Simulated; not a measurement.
## Optical response of a layer of SiS2 (model structure)

Wanted: the polarisability per area and the absorbance of a SiS2 (model structure) sheet. The structure is a model built here, which may or may not match a known phase.

Program: an electronic-structure code. Level of theory: DFT, PBE, plane-wave PAW, default files, scalar-relativistic, independent-particle optical response without local fields. Results are calculated unless marked as measured.

**1. The starting structure**

The cell holds 3 atoms: 2 S and 1 Si. Its edges and angles: a = 3.402 Å, b = 3.402 Å, c = 29.282 Å, α = 90.0°, β = 90.0°, γ = 90.0°. All Ge replaced by Si in a single layer of GeS2. Vacuum lies along c. The height across the vacuum is the one that the program set for its solve, not the one typed.

**2. Relaxation**

Spectra hang on bond lengths, so the cell is first brought to its minimum.

This step: DFT, PBE, plane-wave PAW, default files, scalar-relativistic, relaxation.

Contents of input.yaml:

```yaml
crystal:
  lattice:
    - [3.40175097, 0.0, 0.0]
    - [0.0, 3.40175097, 0.0]
    - [0.0, 0.0, 18.80997154]
  atoms:
    - { symbol: S, position: [0.0, 0.0, 0.57286028] }
    - { symbol: S, position: [0.5, 0.5, 0.42713972] }
    - { symbol: Si, position: [0.0, 0.5, 0.5] }
  periodic: [true, true, false]
kpoints:
  mp_grid: { grid: [8, 8, 1] }
scf:
  occupations: { method: fermi_dirac, width: 0.05 }
hamiltonian:
  xc: pbe
  pseudopotentials: { kind: paw }
output:
  forces: true
  stress: true
relax:
  f_tol: 0.02
  max_steps: 50
  cell: {}
```

Command:

```bash
> dft run input.yaml --threads 4 --pin off --max-ram 8192MiB --backend cpu --events-out ev --progress --plain --runs-dir out
```

Numbers of over 12 decimals in the logs are rounded to 6 here.

Log:

```text
Warning: crystal.periodic: the lattice vector that does not repeat stood 0.000° off the slab's normal, 18.810 Å along it as the deck builds it. The run solves the slab on a vector along the normal, 29.282 Å long, with every atom where it was (on the deck's vector they left 16.07 Å outside them, and the widest stretch free of ions among them is 1.37 Å). A fractional position that the run reports is one of the run's ce [...]
crystal.periodic: the lattice vector that does not repeat stood 0.000° off the slab's normal, 18.810 Å along it as the deck builds it. The run solves the slab on a vector along the normal, 29.282 Å long, with every atom where it was (on the deck's vector they left 16.07 Å outside them, and the widest stretch free of ions among them is 1.37 Å). A fractional position that the run reports is one of the run's cell, which [...]
Engine: dft, x86_64-unknown-linux-gnu
Pseudopotentials: kind: paw
Pseudopotential: S, paw, valence charge 6, recommended cutoff 420 eV (normal), S.paw
Pseudopotential: Si, paw, valence charge 4, recommended cutoff 420 eV (normal), Si.paw
Functional definition: PBE
  parameter kappa = 0.804
  parameter beta = 0.066725
  exchange = pbe_x(kappa = kappa, mu = beta*pi^2/3)
  correlation = pbe_c(beta = beta)
Crystal: 3 atoms, lattice volume = 338.849 Å³
Basis set: ecut = 420 eV, 6613 PW (Γ), exchange–correlation on 48×48×400 points (8 copies of the dense FFT grid, shifted against one another)
Bands: 12, of which v1, the nominal top of the filled ones, is band 8 counted from 1 (7 counted from 0)
Symmetry: 8 space group operations
Space group: P-4m2 (ITA 115), of the structure as read, at distance tolerance 7.0e-5 Å
k-points: 15 of 64
Non-local potential: S, projectors of the file, l = 0: 2, l = 1: 2, l = 2: 2
Non-local potential: Si, projectors of the file, l = 0: 2, l = 1: 2, l = 2: 2
PAW form: soft (Blöchl's): semilocal exchange-correlation on the pseudo side does not see the compensation charge
PAW one-centre angular grid: S, 110 points (default); XC on 64 Gauss nodes
PAW one-centre angular grid: Si, 110 points (default); XC on 64 Gauss nodes
Initial density: superposition of atomic densities (neutral atoms: chi_scale 0, normalization atom), corrected by the library's trained network
Initial wavefunctions: pseudopotential atomic-orbital guess
Functional: x = pbe(κ = 0.804, μ = 0.219515), c = pbe(β = 0.066725)
SCF iter   1: F=—  HF=-2441.668904 eV  |F-HF|=—  |Δ(HF+E_count)|=         —  Δρ=9.61e-4  dr2=4.56e-3  ethr=1.77e-3  ⟨swp⟩=12.3  Hψ=2028  notcnv=0
preconditioner: auto → none  [insulator: Δε(μ)=1.683 eV  Ē_g=10.186 eV  σ=0.050 eV  W_gap=1.00  n_scr=14 (ndim 8)  ℏωp=8.1 eV  f_vac=0.769  D(μ)=0.00/eV (n_scr^D=0)  ε∞_Penn≈1.6]
SCF iter   2: F=—  HF=-2441.667685 eV  |F-HF|=—  |Δ(HF+E_count)|=   1.22e-3  Δρ=4.98e-4  dr2=1.41e-3  ethr=2.85e-5  ⟨swp⟩=3.5  Hψ=569  notcnv=0
SCF iter   3: F=—  HF=-2441.667711 eV  |F-HF|=—  |Δ(HF+E_count)|=   2.66e-5  Δρ=2.36e-4  dr2=2.44e-4  ethr=8.84e-6  ⟨swp⟩=2.0  Hψ=270  notcnv=0
SCF iter   4: F=—  HF=-2441.667936 eV  |F-HF|=—  |Δ(HF+E_count)|=   2.25e-4  Δρ=1.03e-4  dr2=3.88e-5  ethr=1.53e-6  ⟨swp⟩=3.0  Hψ=345  notcnv=0
SCF iter   5: F=—  HF=-2441.668210 eV  |F-HF|=—  |Δ(HF+E_count)|=   2.74e-4  Δρ=2.99e-5  dr2=2.90e-6  ethr=2.42e-7  ⟨swp⟩=2.8  Hψ=337  notcnv=0
SCF iter   6: F=-2441.668228 eV  HF=-2441.668228 eV  |F-HF|=1.78e-7  |Δ(HF+E_count)|=   1.74e-5  Δρ=4.53e-6  dr2=5.84e-8  ethr=6.25e-10  ⟨swp⟩=5.3  Hψ=1103  notcnv=0
SCF 1 converged in 6 iterations: F = -2441.668228 eV  dr2 = 5.84e-8
  greatest PAW one-centre occupation: 0.863 electrons in one spin orbital (limit 2), on the S atom at site 1 (counted from 0), in its partial waves of l = 0
relax step   1: F+E_penalty+E_count = -2441.66822802 eV  Δ(F+E_penalty+E_count) = +0.000e0 eV  max|allowed force component| = 3.235e-1 eV/Å  Δτ_max = 0.0000 Å  P = -0.842 N/m  Ω = 338.849 Å³  fix = [c, alpha, beta]  reactions: c +0.000 N/m  (6 SCF iters, dr2 threshold 1.00e-7 eV, accepted)
Crystal: 3 atoms, lattice volume = 338.220 Å³
Initial density: handed on by an earlier stage of this run
Initial wavefunctions: those handed on with the density
iter 1 solved again at ethr=7.52e-6 eV; its pass at ethr=3.10e-3 eV (dr2=1.20e-3 eV) is discarded
SCF iter   1: F=—  HF=-2441.676083 eV  |F-HF|=—  |Δ(HF+E_count)|=         —  Δρ=5.78e-4  dr2=1.57e-3  ethr=7.52e-6  ⟨swp⟩=3.6  Hψ=1886  notcnv=0
preconditioner: auto → none  [insulator: Δε(μ)=1.690 eV  Ē_g=10.272 eV  σ=0.050 eV  W_gap=1.00  n_scr=14 (ndim 8)  ℏωp=8.1 eV  f_vac=0.769  D(μ)=0.00/eV (n_scr^D=0)  ε∞_Penn≈1.6]
SCF iter   2: F=—  HF=-2441.675760 eV  |F-HF|=—  |Δ(HF+E_count)|=   3.23e-4  Δρ=2.51e-4  dr2=4.76e-4  ethr=7.52e-6  ⟨swp⟩=2.2  Hψ=288  notcnv=0
SCF iter   3: F=—  HF=-2441.675654 eV  |F-HF|=—  |Δ(HF+E_count)|=   1.06e-4  Δρ=1.53e-4  dr2=6.68e-5  ethr=2.98e-6  ⟨swp⟩=2.1  Hψ=265  notcnv=0
SCF iter   4: F=—  HF=-2441.675803 eV  |F-HF|=—  |Δ(HF+E_count)|=   1.49e-4  Δρ=5.68e-5  dr2=7.41e-6  ethr=4.18e-7  ⟨swp⟩=2.4  Hψ=302  notcnv=0
SCF iter   5: F=-2441.675803 eV  HF=-2441.675803 eV  |F-HF|=4.97e-8  |Δ(HF+E_count)|=   1.63e-7  Δρ=1.16e-5  dr2=1.87e-7  ethr=1.87e-9  ⟨swp⟩=5.7  Hψ=1060  notcnv=0
SCF 2 converged in 5 iterations: F = -2441.675803 eV  dr2 = 1.87e-7
relax step   2: F+E_penalty+E_count = -2441.67580301 eV  Δ(F+E_penalty+E_count) = -7.575e-3 eV  max|allowed force component| = 4.292e-2 eV/Å  Δτ_max = 0.0183 Å  P = -0.426 N/m  Ω = 338.220 Å³  energy of the carried Pulay correction = +6.816e-6 eV  fix = [c, alpha, beta]  reactions: c -0.000 N/m  (5 SCF iters, dr2 threshold 3.00e-7 eV, accepted)
Crystal: 3 atoms, lattice volume = 335.902 Å³
Basis set: ecut = 420 eV, 6549 PW (Γ), exchange–correlation on 48×48×400 points (8 copies of the dense FFT grid, shifted against one another)
iter 1 solved again at ethr=2.11e-6 eV; its pass at ethr=3.10e-3 eV (dr2=3.37e-4 eV) is discarded
SCF iter   1: F=—  HF=-2441.676985 eV  |F-HF|=—  |Δ(HF+E_count)|=         —  Δρ=2.14e-4  dr2=2.95e-4  ethr=2.11e-6  ⟨swp⟩=3.7  Hψ=1869  notcnv=0
preconditioner: auto → none  [insulator: Δε(μ)=1.690 eV  Ē_g=10.305 eV  σ=0.050 eV  W_gap=1.00  n_scr=14 (ndim 8)  ℏωp=8.1 eV  f_vac=0.768  D(μ)=0.00/eV (n_scr^D=0)  ε∞_Penn≈1.6]
SCF iter   2: F=—  HF=-2441.676917 eV  |F-HF|=—  |Δ(HF+E_count)|=   6.82e-5  Δρ=9.94e-5  dr2=8.56e-5  ethr=1.84e-6  ⟨swp⟩=2.1  Hψ=266  notcnv=0
SCF iter   3: F=—  HF=-2441.677058 eV  |F-HF|=—  |Δ(HF+E_count)|=   1.41e-4  Δρ=5.04e-5  dr2=1.08e-5  ethr=5.35e-7  ⟨swp⟩=2.7  Hψ=314  notcnv=0
SCF iter   4: F=—  HF=-2441.677056 eV  |F-HF|=—  |Δ(HF+E_count)|=   1.60e-6  Δρ=1.89e-5  dr2=1.08e-6  ethr=6.75e-8  ⟨swp⟩=2.9  Hψ=333  notcnv=0
SCF iter   5: F=-2441.677056 eV  HF=-2441.677056 eV  |F-HF|=1.78e-8  |Δ(HF+E_count)|=   6.05e-8  Δρ=4.62e-6  dr2=5.26e-8  ethr=1.75e-9  ⟨swp⟩=6.6  Hψ=862  notcnv=0
SCF 3 converged in 5 iterations: F = -2441.677056 eV  dr2 = 5.26e-8
relax step   3: F+E_penalty+E_count = -2441.67705634 eV  Δ(F+E_penalty+E_count) = -1.253e-3 eV  max|allowed force component| = 5.647e-3 eV/Å  Δτ_max = 0.0001 Å  P = -0.066 N/m  Ω = 335.902 Å³  energy of the carried Pulay correction = +3.206e-5 eV  fix = [c, alpha, beta]  reactions: c -0.000 N/m  (5 SCF iters, dr2 threshold 2.80e-7 eV, accepted)
[...]
relax step   4: F+E_penalty+E_count = -2441.67710841 eV  Δ(F+E_penalty+E_count) = -5.206e-5 eV  max|allowed force component| = 3.295e-4 eV/Å  Δτ_max = 0.0011 Å  P = +0.001 N/m  Ω = 335.338 Å³  energy of the carried Pulay correction = +3.823e-5 eV  fix = [c, alpha, beta]  reactions: c +0.000 N/m  (5 SCF iters, dr2 threshold 6.80e-9 eV, accepted)
Initial wavefunctions: pseudopotential atomic-orbital guess (no wavefunctions were taken with the density)
iter 1 solved again at ethr=2.78e-6 eV; its pass at ethr=3.10e-3 eV (dr2=4.44e-4 eV) is discarded
SCF iter   1: F=—  HF=-2441.676915 eV  |F-HF|=—  |Δ(HF+E_count)|=         —  Δρ=2.49e-6  dr2=7.10e-9  ethr=2.78e-6  ⟨swp⟩=4.1  Hψ=2749  notcnv=0
eigensolver tolerance schedule: the retry pair's looser diagonalisation over-reported the residual by 62547.25 of it (diagonalisation noise at an unbounded share of the residual, at the tolerance the schedule requests for it); recorded, not acted on — ethr = c·dr2/N_el stays at c = 1.0e-1
preconditioner: auto → none  [insulator: Δε(μ)=1.694 eV  Ē_g=10.305 eV  σ=0.050 eV  W_gap=1.00  n_scr=14 (ndim 8)  ℏωp=8.1 eV  f_vac=0.768  D(μ)=0.00/eV (n_scr^D=0)  ε∞_Penn≈1.6]
SCF iter   2: F=—  HF=-2441.677073 eV  |F-HF|=—  |Δ(HF+E_count)|=   1.59e-4  Δρ=1.25e-6  dr2=2.18e-9  ethr=4.44e-11  ⟨swp⟩=5.7  Hψ=685  notcnv=0
SCF iter   3: F=—  HF=-2441.677073 eV  |F-HF|=—  |Δ(HF+E_count)|=   1.60e-9  Δρ=8.12e-7  dr2=7.25e-10  ethr=1.36e-11  ⟨swp⟩=1.3  Hψ=217  notcnv=0
SCF iter   4: F=—  HF=-2441.677073 eV  |F-HF|=—  |Δ(HF+E_count)|=   1.85e-9  Δρ=1.26e-7  dr2=8.96e-11  ethr=4.53e-12  ⟨swp⟩=2.2  Hψ=315  notcnv=0
SCF iter   5: F=—  HF=-2441.677073 eV  |F-HF|=—  |Δ(HF+E_count)|=  4.96e-11  Δρ=9.26e-8  dr2=3.23e-11  ethr=1.00e-12  ⟨swp⟩=2.7  Hψ=312  notcnv=0
SCF iter   6: F=-2441.677073 eV  HF=-2441.677073 eV  |F-HF|=9.09e-12  |Δ(HF+E_count)|=  6.82e-12  Δρ=4.26e-8  dr2=4.22e-12  ethr=1.00e-12  ⟨swp⟩=8.1  Hψ=1016  notcnv=0
SCF 5 converged in 6 iterations: F = -2441.677073 eV  dr2 = 4.22e-12
relax step   5: F+E_penalty+E_count = -2441.67707306 eV  Δ(F+E_penalty+E_count) = +3.535e-5 eV  max|allowed force component| = 3.461e-4 eV/Å  Δτ_max = 0.0000 Å  P = +0.001 N/m  Ω = 335.338 Å³  fix = [c, alpha, beta]  reactions: c +0.000 N/m  stress off target by 6.17e-4 N/m on what of the cell is left free  SCF on the basis re-selected at this cell (its energy is not comparable with the rows above)  (6 SCF iters)
basis re-selected at this cell: Δ(F+E_penalty+E_count) = +3.535e-5 eV, ΔP = -0.001 N/m vs the last step (what re-selecting the basis moved, of the pressure what is left beyond the Pulay correction that the steps carried, after the strain that the cell walked since its last selection, with what the two solves' SCF thresholds leave and, on support functions, any second-order correction that the steps lacked; it is no m [...]
SCF converged after 6 iterations
Free energy (F): -2441.677073 eV
Harris-Foulkes:  -2441.677073 eV  (|F-HF|=9.09e-12)
Internal energy: -2441.677073 eV  (E = F + TS)
E sigma→0 (E₀):  -2441.677073 eV
Fermi energy:    -4.741378 eV
--- Per-component energies (eV) ---
  E_band       = -186.058650
  E_kinetic    = 255.596742
  E_local      = -12087.438288  (includes V_loc(G=0)·N_el)
  E_nonlocal   = 81.573072
  E_hartree    = 5899.151501
  E_xc         = -249.506611
  E_vxc        = -221.711200  (∫ρ·V_xc dr)
  E_paw        = -1713.315158  (= ΣΔE_a)
  E_vpaw       = -12.381983  (= ΣTr[D̂ρ^β])
  E_aug_tail   = 0.000009  (compensation charges beyond the density's cutoff)
  E_ewald      = 5372.261660
  E_smearing   = -0.000000  (= −TS)
  E_closure    = -0.000000  (closes the sum)
  Σ components = -2441.677073   (vs F -2441.677073, Δ=0.00e0)
--- Forces (eV/Å), atoms counted from 1 ---
  atom   1  S      0.00000000     0.00000000     0.00034615
  atom   2  S      0.00000000     0.00000000    -0.00034615
  atom   3  Si     0.00000000     0.00000000     0.00000000
  max |Σ_I F_I| component: 0.00e0 eV/Å
--- 2D stress c σ (N/m, compression-positive) ---
        0.000617       0.000000      -0.000000
        0.000000       0.000617       0.000000
       -0.000000       0.000000       0.000000
  P = ½ c Tr σ = 0.0006 N/m
--- Relaxed structure (4 steps of the walk, 4 accepted, 1 SCFs on fresh bases) ---
  F+E_penalty+E_count = -2441.67707306 eV   max|allowed force component| = 3.461e-4 eV/Å   (the final SCF, on the basis selected at the relaxed cell)
  cell:  # Å, volume = 335.3383 Å³
    - [3.384085, 0, 0]
    - [0, 3.384085, 0.0]
    - [0, 0.0, 29.281999]
  atoms:
    - { symbol: S, position: [0, 0, 0.367400] }
    - { symbol: S, position: [0.5, 0.5, 0.274973] }
    - { symbol: Si, position: [0, 0.5, 0.321187] }
```

Run time: 7.6 s. Hardware: 4 threads of Intel Xeon Platinum 8259CL at 2.50GHz (Skylake/Cascade Lake), shared host; peak memory 0.57 GiB; 28 s of CPU time.

With the open boundary the program solves in a cell lengthened to 29.3 Å along the normal; volumes below are of that cell.

Step by step:

```csv
step,energy less that of the first step (eV),largest force component (eV/Å),volume (Å³)
1,0.0000,0.3235,338.85
2,-0.0076,0.0429,338.22
3,-0.0088,0.0056,335.90
4,-0.0089,0.0003,335.34
5*,-0.0088,0.0003,335.34
```

Relaxation steps marked * repeat the geometry before them on a plane-wave basis chosen anew for their cell, so energy and pressure can jump there.

The run keeps the 8 symmetry operations that it works with, so distortions that break them were not tested.

```csv
cell as run,before,after,change
a (Å),3.402,3.384,-0.5 %
b (Å),3.402,3.384,-0.5 %
```

The atoms that moved most (Å, along periodic axes as changes of fractional coordinates times the final cell, across vacuum about the mean position):

```csv
atom,dx,dy,dz,length
S1,0.000,0.000,-0.017,0.017
S2,0.000,0.000,0.017,0.017
```

Final coordinates:

```cif
data_structure
_symmetry_space_group_name_H-M 'P 1'
_symmetry_Int_Tables_number 1
_cell_length_a 3.3841
_cell_length_b 3.3841
_cell_length_c 29.2820
_cell_angle_alpha 90.000
_cell_angle_beta 90.000
_cell_angle_gamma 90.000
_cell_volume 335.34
loop_
_atom_site_label
_atom_site_type_symbol
_atom_site_fract_x
_atom_site_fract_y
_atom_site_fract_z
_atom_site_occupancy
S1 S 0.00000 0.00000 0.36740 1
S2 S 0.50000 0.50000 0.27497 1
Si3 Si 0.00000 0.50000 0.32119 1
```

The relaxation ends with a largest force component of 3.5e-4 eV/Å.

**3. Ground state and bands**

The self-consistent density comes first; it also tells whether there is a gap, which decides the occupations and the need for a Drude term.

This step: DFT, PBE, plane-wave PAW, default files, scalar-relativistic, ground state.

The cell differs from the one that the last finished run ended in (c 29.282 → 17.710 Å).

Contents of input.yaml:

```yaml
crystal:
  lattice:
    - [3.3840845497, 0.0, 0.0]
    - [0.0, 3.3840845497, 0.0]
    - [0.0, 0.0, 17.71]
  atoms:
    - { symbol: S, position: [0.0, 0.0, 0.5764100532] }
    - { symbol: S, position: [0.5, 0.5, 0.4235899468] }
    - { symbol: Si, position: [0.0, 0.5, 0.5] }
kpoints:
  mp_grid: { grid: [8, 8, 1] }
  band_path:
    path: [[0.5, 0.5, 0.0], [0.0, 0.0, 0.0], [0.0, 0.5, 0.0], [0.5, 0.5, 0.0]]
    npoints: 20
scf:
  occupations: { method: fermi_dirac, width: 0.05 }
  n_extra_bands: 7
hamiltonian:
  xc: pbe
  pseudopotentials: { kind: paw }
output:
  forces: true
  stress: true
  populations: true
  write_bands: true
  write_density: true
  write_potential: true
  elf: true
  volumetric_format: npy
```

Log:

```text
[...]
Crystal: 3 atoms, lattice volume = 202.815 Å³
Basis set: ecut = 420 eV, 3963 PW (Γ), exchange–correlation on 48×48×240 points (8 copies of the dense FFT grid, shifted against one another)
Bands: 15, of which v1, the nominal top of the filled ones, is band 8 counted from 1 (7 counted from 0)
Symmetry: 8 space group operations
[...]
k-points: 15 of 64
[...]
SCF iter   1: F=—  HF=-2441.677964 eV  |F-HF|=—  |Δ(HF+E_count)|=         —  Δρ=1.24e-3  dr2=5.66e-3  ethr=1.77e-3  ⟨swp⟩=8.9  Hψ=1857  notcnv=0
[...]
SCF iter   7: F=-2441.677075 eV  HF=-2441.677075 eV  |F-HF|=4.25e-8  |Δ(HF+E_count)|=   8.00e-8  Δρ=3.49e-6  dr2=5.44e-8  ethr=6.25e-10  ⟨swp⟩=17.6  Hψ=1924  notcnv=0
SCF 1 converged in 7 iterations: F = -2441.677075 eV  dr2 = 5.44e-8
[...]
NSCF: frozen V_eff on 61 k-points
SCF converged after 7 iterations
Free energy (F): -2441.677075 eV
[...]
Internal energy: -2441.677075 eV  (E = F + TS)
E sigma→0 (E₀):  -2441.677075 eV
Fermi energy:    -1.407963 eV
[...]
--- Forces (eV/Å), atoms counted from 1 ---
  atom   1  S      0.00000000     0.00000000     0.00024629
  atom   2  S      0.00000000     0.00000000    -0.00024629
  atom   3  Si     0.00000000     0.00000000     0.00000000
  max |Σ_I F_I| component: 4.24e-27 eV/Å
--- Stress (GPa, compression-positive) ---
        0.000179       0.000000      -0.000000
        0.000000       0.000179       0.000000
       -0.000000       0.000000       0.000622
  P = ⅓ Tr σ = 0.0003 GPa (0.003 kbar)
--- Band table (eV; the first three rows and the last of 15) ---
  k-point 0: bands = [... 4 lower, -5.7057, -4.6738, -2.8062, -2.8062, -0.5853, -0.0872, 2.5450, 3.0262, ... 3 higher]
  k-point 1: bands = [... 4 lower, -5.6369, -4.6569, -3.2895, -2.7387, -0.2949, 0.8476, 2.8048, 2.8948, ... 3 higher]
  k-point 2: bands = [... 4 lower, -5.4611, -5.0766, -3.8728, -2.5640, -0.0388, 1.9268, 2.9222, 3.4054, ... 3 higher]
  k-point 14: bands = [... 4 lower, -5.7113, -5.6118, -5.6118, -4.1481, 0.3953, 0.5795, 0.5795, 4.0012, ... 3 higher]
--- Löwdin populations: 3 sites ---
  site symbol       q [e]
     0      S      6.2336
     1      S      6.2336
     2     Si      3.2954
  spilling = 0.014840 (of n_electrons = 16.000000)
```

Elapsed: 3 s, on 4 threads; peak memory 0.5 GiB; 11 s of CPU time.

The column dr2 measures how far the density is from self-consistency, as an energy; F and HF (Harris–Foulkes) agree once it is small.

This step gave:

| Property | Result |
| --- | --- |
| free energy | -2441.6771 eV |
| Fermi energy | -1.408 eV |
| gap by band count | 1.694 eV |
| electrons | 16 |
| symmetry operations | 8 |
| gap on the path | 1.694 eV |
| least direct gap on the path | 2.221 eV |

There is a gap, 1.69 eV on the path, so no carriers' term is needed.

Electronic bands along the path, in eV, zero at the Fermi level; v1 is the highest filled band, c1 the lowest empty one:

```csv
point,v4,v3,v2,v1,c1,c2,c3,c4
M,-4.30,-4.20,-4.20,-2.74,1.80,1.99,1.99,5.41
halfway,-4.99,-3.74,-2.95,-1.95,2.87,3.43,3.94,5.06
Γ,-4.30,-3.27,-1.40,-1.40,0.82,1.32,3.95,4.43
halfway,-4.05,-3.67,-2.46,-1.16,1.37,3.33,4.33,4.81
X,-4.00,-3.78,-3.01,-0.87,1.50,3.42,4.01,4.26
halfway,-5.22,-3.96,-3.27,-2.12,2.01,3.07,3.24,5.54
M,-4.30,-4.20,-4.20,-2.74,1.80,1.99,1.99,5.41
```

Valence density in the ca plane at fractional y = 0.500, with atoms of S and Si within 0.2 Å of it. It is the smooth field of the valence electrons, not physical close to the nuclei.

Ten even steps from '0' (0.0 e/Å³) to '9' (1.1 e/Å³), each cell a mean:
```
00000000000000000013321221000000000000000000
00000000000000001256643210000000000000000000
00000000000000003789842100000000000000000000
00000000000000014956841000000000000000000000
00000000000000014978942000000000000000000000
00000000000000002578752110000000000000000000
00000000000000000134542221000000000000000000
00000000000000000012311221000000000000000000
```
Atoms in or near the plane, at fractional coordinates: S at (0.42, 0.50), Si at (0.50, 0.00).

Electrostatic potential energy in the ca plane at fractional y = 0.500, with atoms of S and Si within 0.2 Å of it. With pseudopotentials it is smooth inside the atoms' cores, unlike the true potential.

Values in eV, 5 rows by 16 columns, each cell a mean:
```
  3   3   3   3   3   3  -2 -23 -28  -1   3   3   3   3   3   3
  3   3   3   3   3   2 -22 -18  -5   1   3   3   3   3   3   3
  3   3   3   3   3   1 -30 -24  -1   2   3   3   3   3   3   3
  3   3   3   3   3   2 -15 -16 -11   1   3   3   3   3   3   3
  3   3   3   3   3   3   0 -26 -32  -1   3   3   3   3   3   3
```
Atoms in or near the plane, at fractional coordinates: S at (0.42, 0.50), Si at (0.50, 0.00).

(Part 1 of 2 ends here.)

[Logs are printed without paths, hosts, clocks, repeated set-up lines and the standing remarks that a program may print on its own settings, such as how far it seeks lower states.]

[Hosts, paths, dates, database ids (printed as entryN), source tags and the programs' standing remarks are cut or masked in the printed files.]
